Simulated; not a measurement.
# Magnetic state of CeMnNi4 from several starts, part 2 of 2

Does CeMnNi4 prefer parallel or opposed moments?

Plane-wave spin-polarised DFT; first run at PBE with U = 6 eV on Ce f; each input names its own settings.

So far, largest site moment (μB): step 2 (order 1, typed as ferro ++++++) 3.93; step 3 (start 2: antiferro q=(0,0,1/2) +−+−+−+−+−−+) 3.96.

In doubt: a part-filled 4f shell, where there is one, can sit in one of many states (steps 4, 5, 6), so energies may not be the lowest and differences between runs may mislead; couplings from runs with rigid moments are approximate, which bears on exchange couplings and what follows from them; derivatives with an open 4f shell can jump between states (in some of the runs), which bears on exchange couplings and what follows from them.

### 4. Run 3 (antiferro q=(0,1/2,1/2) +−+−+−−++−−+)

Level of this step: PBE with U = 6 eV on Ce f; plane-wave spin-polarised DFT, collinear, default PAW files, self-consistent single point.

A self-consistent run from these starting moments shows which magnetic state they lead to.

The shells start from the occupation matrices of the lowest run so far, in the hope that the orders share one orbital state.

This order needs a doubled cell of 12 atoms.

This run holds the same structure in another cell (b 4.903 → 9.806 Å, c 9.806 → 8.493 Å, α 60.0 → 30.0°, β 60.0 → 54.7°).

input.yaml

```yaml
crystal:
  lattice:
    - [0.0, 3.467053, 3.467053]
    - [6.934106, 0.0, 6.934106]
    - [6.934106, 3.467053, 3.467053]
  atoms:
    - { symbol: Ce, position: [0.0, 0.0, 0.0], spin: 1.0 }
    - { symbol: Ce, position: [0.0, 0.5, 0.0], spin: -1.0 }
    - { symbol: Mn, position: [0.75, 0.0, 0.75], spin: 3.5 }
    - { symbol: Mn, position: [0.75, 0.5, 0.75], spin: -3.5 }
    - { symbol: Ni, position: [0.37620467, 0.0, 0.37620467], spin: 1.0 }
    - { symbol: Ni, position: [0.37620467, 0.5, 0.37620467], spin: -1.0 }
    - { symbol: Ni, position: [0.871386, 0.0, 0.37620467], spin: -1.0 }
    - { symbol: Ni, position: [0.871386, 0.5, 0.37620467], spin: 1.0 }
    - { symbol: Ni, position: [0.37620467, 0.752409335, 0.871386], spin: 1.0 }
    - { symbol: Ni, position: [0.37620467, 0.252409335, 0.871386], spin: -1.0 }
    - { symbol: Ni, position: [0.37620467, 0.247590665, 0.37620467], spin: -1.0 }
    - { symbol: Ni, position: [0.37620467, 0.747590665, 0.37620467], spin: 1.0 }
magnetization:
  spin_polarized: true
kpoints:
  mp_grid: { grid: [8, 4, 8] }
hamiltonian:
  xc: pbe
  hubbard:
    occupation_matrices:
      a0_more:
        matrix:
          - [0.0115, 0.0, 0.0, 0.0, 0.0, 0.0, 0.0]
          - [0.0, 0.0114, 0.0, 0.0, 0.0, -0.0001, 0.0]
          - [0.0, 0.0, 0.0114, 0.0, 0.0, 0.0, 0.0001]
          - [0.0, 0.0, 0.0, 0.0113, 0.0, 0.0, 0.0]
          - [0.0, 0.0, 0.0, 0.0, 0.9732, 0.0, 0.0]
          - [0.0, -0.0001, 0.0, 0.0, 0.0, 0.0114, 0.0]
          - [0.0, 0.0, 0.0001, 0.0, 0.0, 0.0, 0.0114]
      a0_less:
        matrix:
          - [0.0101, 0.0, 0.0, 0.0, 0.0, 0.0, 0.0]
          - [0.0, 0.0095, 0.0, 0.0, 0.0, -0.0005, 0.0]
          - [0.0, 0.0, 0.0095, 0.0, 0.0, 0.0, 0.0005]
          - [0.0, 0.0, 0.0, 0.0092, 0.0, 0.0, 0.0]
          - [0.0, 0.0, 0.0, 0.0, 0.0089, 0.0, 0.0]
          - [0.0, -0.0005, 0.0, 0.0, 0.0, 0.0098, 0.0]
          - [0.0, 0.0, 0.0005, 0.0, 0.0, 0.0, 0.0098]
    sites:
      - { site: 0, l: f, u_eff: 6.0, starting_ns: [{ spin: up, occupation_matrix: a0_more }, { spin: down, occupation_matrix: a0_less }] }
      - { site: 1, l: f, u_eff: 6.0, starting_ns: [{ spin: up, occupation_matrix: a0_less }, { spin: down, occupation_matrix: a0_more }] }
scf:
  occupations: { method: fermi_dirac, width: 0.1 }
  lower_state_search: "off"
checkpoint:
  write: ground.run
  compress: false
  write_wavefunctions: false
  write_every: 100000
```

Run with:

```sh
dft run input.yaml --threads 4 --pin off --max-ram 8192MiB --backend cpu --events-out ev --progress --plain --runs-dir out
```

Numbers of over 12 decimals in the logs are rounded to 6 here.

The log of the run:

```text
[...]
Free energy (F): -67666.509018 eV
[...]
Internal energy: -67666.178038 eV  (E = F + TS)
E sigma→0 (E₀):  -67666.343528 eV
Entropy (-TS):   -0.330980 eV (-27.582 meV/atom)
Fermi energy:    17.228688 eV
[...]
--- Specified on-site occupations, and those of the state reported ---
  electrons in the specified blocks: 2.2168 specified, 2.2234 found
[...]
Occupation matrices written to <dir>
[key lines of the parts left out:]
SCF converged after 28 iterations
Magnetization: 0.0000 μB (99.0000 up, 99.0000 down)
```

The job ended after 3.9 min (4 threads of Arm Neoverse V2, shared host; peak memory 3.9 GiB).

Site moment by atom:

```
atom  site moment (μB)
 Ce1              0.96
 Ce2             -0.96
 Mn3              3.97
 Mn4             -3.97
 Ni5             -0.05
 Ni6              0.05
 Ni7             -0.05
 Ni8              0.05
 Ni9              0.05
Ni10             -0.05
Ni11              0.05
Ni12             -0.05
```

The run ends antiferromagnetic, with moments up to 3.97 μB; some typed moments fell under 0.15 μB, 10.5 meV an atom above the first run in free energy.

### 5. Order 4, typed as antiferro q=(1/2,1/2,1/2) +−+−+−+−+−+−

The density is converged from the given moments; the state reached depends on that start.

The shells start from the occupation matrices of the lowest run so far, in the hope that the orders share one orbital state.

This order needs a doubled cell of 12 atoms.

This run holds the same structure in another cell (a 4.903 → 9.806 Å, b 9.806 → 8.493 Å, α 30.0 → 33.6°, β 54.7 → 30.0°, γ 60.0 → 30.0°).

input.yaml, the sections that differ from step 4:

```yaml
crystal:
  lattice:
    - [0.0, 6.934106, 6.934106]
    - [3.467053, 3.467053, 6.934106]
    - [3.467053, 6.934106, 3.467053]
  atoms:
    - { symbol: Ce, position: [0.0, 0.0, 0.0], spin: 1.0 }
    - { symbol: Ce, position: [0.5, 0.0, 0.0], spin: -1.0 }
    - { symbol: Mn, position: [0.625, 0.75, 0.75], spin: 3.5 }
    - { symbol: Mn, position: [0.125, 0.75, 0.75], spin: -3.5 }
    - { symbol: Ni, position: [0.811897665, 0.37620467, 0.37620467], spin: 1.0 }
    - { symbol: Ni, position: [0.311897665, 0.37620467, 0.37620467], spin: -1.0 }
    - { symbol: Ni, position: [0.05948833, 0.37620467, 0.37620467], spin: 1.0 }
    - { symbol: Ni, position: [0.55948833, 0.37620467, 0.37620467], spin: -1.0 }
    - { symbol: Ni, position: [0.564307, 0.37620467, 0.871386], spin: 1.0 }
    - { symbol: Ni, position: [0.064307, 0.37620467, 0.871386], spin: -1.0 }
    - { symbol: Ni, position: [0.564307, 0.871386, 0.37620467], spin: 1.0 }
    - { symbol: Ni, position: [0.064307, 0.871386, 0.37620467], spin: -1.0 }
kpoints:
  mp_grid: { grid: [4, 8, 8] }
# magnetization, hamiltonian, scf, checkpoint: as in step 4
```

The log of the run:

```text
[...]
Crystal: 12 atoms, lattice volume = 166.702 Å³
Basis set: ecut = 420 eV, 3261 PW (Γ), FFT grids on a1−a3, a2−a3, a3
Bands: 129, of which v1, the nominal top of the filled ones, is band 99 counted from 1 (98 counted from 0)
Symmetry: 2 space group operations
k-points: 78 of 256 (time reversal used)
[...]
Free energy (F): -67666.482390 eV
[...]
Internal energy: -67666.152257 eV  (E = F + TS)
E sigma→0 (E₀):  -67666.317323 eV
Entropy (-TS):   -0.330133 eV (-27.511 meV/atom)
Fermi energy:    17.225130 eV
[...]
--- Specified on-site occupations, and those of the state reported ---
  electrons in the specified blocks: 2.2168 specified, 2.2266 found
[...]
Occupation matrices written to <dir>
[key lines of the parts left out:]
SCF converged after 34 iterations
Magnetization: 0.0000 μB (99.0000 up, 99.0000 down)
```

The job ended after 2.8 min (4 threads; peak memory 2.6 GiB; 11 min of CPU time).

The run ends antiferromagnetic, with moments up to 3.97 μB; some typed moments turned over, 12.7 meV an atom above the first run in free energy.

### 6. Run 5 (antiferro q=(1/2,1/2,1/2) +−+−+−−+−+−+)

The shells start from the occupation matrices of the lowest run so far, in the hope that the orders share one orbital state.

The cell is doubled to 12 atoms to hold this order.

Edit input.yaml of step 5 so:

```diff
@@ -12,8 +12,8 @@
     - { symbol: Ni, position: [0.311897665, 0.37620467, 0.37620467], spin: -1.0 }
-    - { symbol: Ni, position: [0.05948833, 0.37620467, 0.37620467], spin: 1.0 }
-    - { symbol: Ni, position: [0.55948833, 0.37620467, 0.37620467], spin: -1.0 }
-    - { symbol: Ni, position: [0.564307, 0.37620467, 0.871386], spin: 1.0 }
-    - { symbol: Ni, position: [0.064307, 0.37620467, 0.871386], spin: -1.0 }
-    - { symbol: Ni, position: [0.564307, 0.871386, 0.37620467], spin: 1.0 }
-    - { symbol: Ni, position: [0.064307, 0.871386, 0.37620467], spin: -1.0 }
+    - { symbol: Ni, position: [0.05948833, 0.37620467, 0.37620467], spin: -1.0 }
+    - { symbol: Ni, position: [0.55948833, 0.37620467, 0.37620467], spin: 1.0 }
+    - { symbol: Ni, position: [0.564307, 0.37620467, 0.871386], spin: -1.0 }
+    - { symbol: Ni, position: [0.064307, 0.37620467, 0.871386], spin: 1.0 }
+    - { symbol: Ni, position: [0.564307, 0.871386, 0.37620467], spin: -1.0 }
+    - { symbol: Ni, position: [0.064307, 0.871386, 0.37620467], spin: 1.0 }
 magnetization:
```

The log of the run:

```text
[...]
Crystal: 12 atoms, lattice volume = 166.702 Å³
Basis set: ecut = 420 eV, 3261 PW (Γ), FFT grids on a1−a3, a2−a3, a3
Bands: 129, of which v1, the nominal top of the filled ones, is band 99 counted from 1 (98 counted from 0)
Symmetry: 2 space group operations
k-points: 78 of 256 (time reversal used)
[...]
Free energy (F): -67666.482390 eV
[...]
Internal energy: -67666.152259 eV  (E = F + TS)
E sigma→0 (E₀):  -67666.317325 eV
Entropy (-TS):   -0.330131 eV (-27.511 meV/atom)
Fermi energy:    17.225129 eV
[...]
--- Specified on-site occupations, and those of the state reported ---
  electrons in the specified blocks: 2.2168 specified, 2.2266 found
[...]
Occupation matrices written to <dir>
[key lines of the parts left out:]
SCF converged after 33 iterations
Magnetization: 0.0000 μB (99.0000 up, 99.0000 down)
```

Elapsed: 2.7 min, on 4 threads; peak memory 2.6 GiB.

The run ends antiferromagnetic, with moments up to 3.97 μB; some typed moments turned over, 12.7 meV an atom above the first run in free energy.

### 7. Ranking

Lowest of the starts tried; no proof of the ground state; «order kept» is no where a typed moment turned over or fell under 0.15 μB. Ranking, by row:

```
                           typed order        final state  order kept  energy over the lowest (meV an atom)  energy (meV a magnetic atom)  largest moment (μB)  net moment (μB a cell)  atoms
                          ferro ++++++      ferrimagnetic          no                                     0                             0                3.933                  -4.402      6
    antiferro q=(0,0,1/2) +-+-+-+-+--+  antiferromagnetic          no                                 8.328                         8.328                3.959                       0     12
  antiferro q=(0,1/2,1/2) +-+-+--++--+  antiferromagnetic          no                                 10.49                         10.49                3.968                       0     12
antiferro q=(1/2,1/2,1/2) +-+-+--+-+-+  antiferromagnetic          no                                 12.71                         12.71                 3.97                       0     12
antiferro q=(1/2,1/2,1/2) +-+-+-+-+-+-  antiferromagnetic          no                                 12.71                         12.71                 3.97                       0     12
```

### 8. Outcome

| Quantity | Value |
| --- | --- |
| lowest state found | ferrimagnetic (typed ferro ++++++) |
| largest site moment in that state | 3.93 μB |
| net moment a cell in that state | -4.4 μB |
| next state | antiferromagnetic, 8.33 meV a magnetic atom higher |

In words: Of the runs that finished, the ferrimagnetic state from the start «ferro ++++++» lies lowest, with moments up to 3.93 μB, 8.3 meV a magnetic atom below the next, an antiferromagnetic state. A coupling run on the lowest state with moments reads a negative rotation (-9.2 meV a cell at q = (0.00, 0.12, -0.50) of its cell, a point of a coarse mesh), so another order, collinear or not, may lie lower; for orders in the ranking the self-consistent energies outweigh this reading. These are free energies at a smearing of 0.1 eV; extrapolated to zero width the step to the next state is 9.62 meV a magnetic atom.

Caveats: Only free energies at a smearing of 0.1 eV are compared; with states at the Fermi level the differences shift at zero width. Only 4 distinct end states were reached, which is no proof of the ground state: further patterns and wavevectors are not in the ranking. The cell is a computed entry of a database, at its computed volume; whether it is the phase that this substance takes at low temperature was not checked, so the results belong to this structure alone. Compounds of Ce, Sm and Yb can be of mixed valence; a U then imposes a local moment that the real crystal need not have. Open f shells have many stationary orbital fillings and no spin–orbit coupling acts here, so the state need not be the lowest and spin-only moments miss the orbital part.

[Logs and program files are shortened in this print: banners, set-up blocks, solver, clock and traceback lines can be left out without a mark of their own.]

[Logs are printed without paths, hosts, clocks, repeated set-up lines and the standing remarks that a program may print on its own settings, such as how far it seeks lower states.]

[Hosts, paths, dates, database ids (printed as entryN), source tags and the programs' standing remarks are cut or masked in the printed files.]

[Where a cell is said to come from a database of computed structures, the database is the Materials Project.]
